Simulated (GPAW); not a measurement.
## Magnetic state of HoMg2 from several starts

A self-consistent run ends on one state, which hangs on the start. Several orders of HoMg2 are started in GPAW and their energies compared.

Program: GPAW 26.7.0. Level of theory: PBE; plane waves with GPAW's PAW setups, scalar-relativistic. Results are calculated unless marked as measured.

Most raw output is cut from this account.

### 1. The starting structure

It takes space group Fd-3m (No. 227, cubic). Conventional cell: a = 8.485 Å, b = 8.485 Å, c = 8.485 Å, α = 90.00°, β = 90.00°, γ = 90.00°. Nearest to Ho lie 12 Mg at 3.52 Å and 4 Ho at 3.67 Å. Nearest to Mg lie 6 Mg at 3.00 Å and 6 Ho at 3.52 Å. Farther neighbours are not listed.

Coordinates:

```cif
data_structure
_symmetry_space_group_name_H-M 'Fd-3m:1'
_symmetry_Int_Tables_number 227
_cell_length_a 8.4851
_cell_length_b 8.4851
_cell_length_c 8.4851
_cell_angle_alpha 90.000
_cell_angle_beta 90.000
_cell_angle_gamma 90.000
_cell_volume 610.90
loop_
_atom_site_label
_atom_site_type_symbol
_atom_site_symmetry_multiplicity
_atom_site_Wyckoff_symbol
_atom_site_fract_x
_atom_site_fract_y
_atom_site_fract_z
_atom_site_occupancy
Ho1 Ho 8 a 0.25000 0.25000 0.25000 1
Mg1 Mg 16 d 0.37500 0.62500 0.37500 1
```

The cell comes from a database of computed structures and need not be the stable phase.

The settings of this session are not all sound (see the inputs), so it shows what such settings give, not the properties of the crystal.

### 2. Run 1 (ferro ++)

The parallel start comes first: it fits the smallest cell, keeps the most symmetry and shows whether parallel moments form.

Input file order1.py:

```python
import json
import numpy as np
from ase import Atoms
from ase.parallel import paropen, parprint
from gpaw import GPAW

atoms = Atoms(['Ho', 'Ho', 'Mg', 'Mg', 'Mg', 'Mg'],
    cell=[[0.0, 4.24254111, 4.24254111],
         [4.24254111, 0.0, 4.24254111],
         [4.24254111, 4.24254111, 0.0]],
    scaled_positions=[[0.75, 0.75, 0.75],
         [0.5, 0.5, 0.5],
         [0.125, 0.625, 0.125],
         [0.125, 0.125, 0.125],
         [0.625, 0.125, 0.125],
         [0.125, 0.125, 0.625]],
    pbc=True,
    magmoms=[4.0, 4.0, 0.0, 0.0, 0.0, 0.0])
atoms.calc = GPAW(mode={'name': 'pw', 'ecut': 700},
    xc='PBE',
    kpts={'size': (4, 4, 4), 'gamma': True},
    occupations={'name': 'methfessel-paxton', 'width': 0.1},
    convergence={'density': 1e-05, 'energy': 1e-05},
    maxiter=200,
    symmetry={'tolerance': 1e-4},
    txt='order1.txt')
e = atoms.get_potential_energy(force_consistent=True)
res = {'free_energy': e, 'energy_sigma0': atoms.get_potential_energy(), 'fermi_energy': atoms.calc.get_fermi_level()}
res['moments'] = atoms.get_magnetic_moments().tolist()
res['total'] = atoms.get_magnetic_moment()
parprint('site moments (muB):', np.round(res['moments'], 3))
parprint(f"total moment: {res['total']:.3f} muB")
parprint(f'free energy: {e:.6f} eV')
atoms.calc.write('order1.gpw')
with paropen('results.json', 'w') as f:
    json.dump(res, f)
```

Launch:

```
> OMP_NUM_THREADS=1 python3 order1.py > order1.log
```

It took 5 min on 1 MPI rank of Arm Neoverse V2, shared host; peak memory 0.46 GiB.

Spin moment in the augmentation sphere by atom:

```tsv
atom	spin moment in the augmentation sphere (μB)
Ho1	3.45
Ho2	3.45
Mg3	0.00
Mg4	0.00
Mg5	0.00
Mg6	0.00
```

Read from the output:

| Quantity | Value |
| --- | --- |
| magnetization | 7.089 μB |
| final state | ferromagnetic |

After 27 cycles the largest moment stands at 3.45 μB.

### 3. Order 2, typed as antiferro +-

Another pattern of signs weighs the neighbour shells otherwise.

order2.py is the script of step 2 with these lines changed:

```diff
@@ -17,3 +17,3 @@
     pbc=True,
-    magmoms=[4.0, 4.0, 0.0, 0.0, 0.0, 0.0])
+    magmoms=[4.0, -4.0, 0.0, 0.0, 0.0, 0.0])
 atoms.calc = GPAW(mode={'name': 'pw', 'ecut': 700},
@@ -25,3 +25,3 @@
     symmetry={'tolerance': 1e-4},
-    txt='order1.txt')
+    txt='order2.txt')
 e = atoms.get_potential_energy(force_consistent=True)
@@ -33,3 +33,3 @@
 parprint(f'free energy: {e:.6f} eV')
-atoms.calc.write('order1.gpw')
+atoms.calc.write('order2.gpw')
 with paropen('results.json', 'w') as f:
```

Launch:

```
> OMP_NUM_THREADS=1 python3 order2.py > order2.log
```

It took 4.2 min on 1 MPI rank; peak memory 0.45 GiB.

Spin moment in the augmentation sphere by atom:

```tsv
atom	spin moment in the augmentation sphere (μB)
Ho1	3.46
Ho2	-3.46
Mg3	0.00
Mg4	0.00
Mg5	0.00
Mg6	0.00
```

Numbers from this step:

| Property | Result |
| --- | --- |
| magnetization | 0 μB |
| final state | antiferromagnetic |

It lies 9.05 meV a seeded atom over the first start, and its largest moment is 3.46 μB against 3.45 μB.

### 4. Start 3: no spin polarisation

This run holds no moments, which gives a state to set the others against.

nospin.py is the script of step 3 with these lines changed:

```diff
@@ -16,4 +16,3 @@
          [0.125, 0.125, 0.625]],
-    pbc=True,
-    magmoms=[4.0, -4.0, 0.0, 0.0, 0.0, 0.0])
+    pbc=True)
 atoms.calc = GPAW(mode={'name': 'pw', 'ecut': 700},
@@ -25,11 +24,7 @@
     symmetry={'tolerance': 1e-4},
-    txt='order2.txt')
+    txt='nospin.txt')
 e = atoms.get_potential_energy(force_consistent=True)
 res = {'free_energy': e, 'energy_sigma0': atoms.get_potential_energy(), 'fermi_energy': atoms.calc.get_fermi_level()}
-res['moments'] = atoms.get_magnetic_moments().tolist()
-res['total'] = atoms.get_magnetic_moment()
-parprint('site moments (muB):', np.round(res['moments'], 3))
-parprint(f"total moment: {res['total']:.3f} muB")
 parprint(f'free energy: {e:.6f} eV')
-atoms.calc.write('order2.gpw')
+atoms.calc.write('nospin.gpw')
 with paropen('results.json', 'w') as f:
```

Launch:

```
> OMP_NUM_THREADS=1 python3 nospin.py > nospin.log
```

The job ended after 1.9 min (1 MPI rank; peak memory 0.36 GiB).

This step gave:

```
final state : non-magnetic (no spin polarisation)
```

It lies 1841 meV a seeded atom over the first start.

### 5. Ranking

These are free energies at a smearing of 0.1 eV, so its entropy term is in the differences. They are divided by the number of seeded atoms, so that cells of unlike size compare.

Orders:

```tsv
start	final state	typed order kept	energy over the lowest (meV a seeded atom)	largest site moment (μB)	net moment (μB a primitive cell)	mesh matched	CPU time (s)
ferro ++	ferromagnetic	yes	0	3.452	7.089	yes	297.6
antiferro +-	antiferromagnetic	yes	9.053	3.462	0	yes	253.4
no spin polarisation	non-magnetic	-	1841	0	0	yes	111.7
```

### 6. Outcome

```json
{
 "lowest state found": "ferromagnetic (typed ferro ++)",
 "largest site moment": "3.45 μB",
 "next state": "antiferromagnetic, 9.05 meV a seeded atom higher",
 "energy gained by spin polarisation": "1841 meV a seeded atom"
}
```

What this shows: The lowest state found is ferromagnetic, reached from the start ferro ++, with moments up to 3.45 μB. The next state costs 9.1 meV a seeded atom. Forming the largest moments gains far more than ordering them, so they should outlast the ordering temperature. Only 3 starts are shown; other collinear patterns, canted and longer-period orders are not. Open f shells have many stationary orbital fillings, so the state need not be the lowest, and spin-only moments miss the orbital part. Without a U the functional spreads the 4f electrons too much, so the state and its energies are unreliable. The smearing is not Fermi–Dirac, so its width is no temperature.

[Logs and program files are shortened in this print: banners, set-up blocks, solver, clock and traceback lines can be left out without a mark of their own.]

[Logs are printed without paths, hosts, clocks, repeated set-up lines and the standing remarks that a program may print on its own settings, such as how far it seeks lower states.]

[Hosts, paths, dates, database ids (printed as entryN), source tags and the programs' standing remarks are cut or masked in the printed files.]

[Where a cell is said to come from a database of computed structures, the database is the Materials Project.]
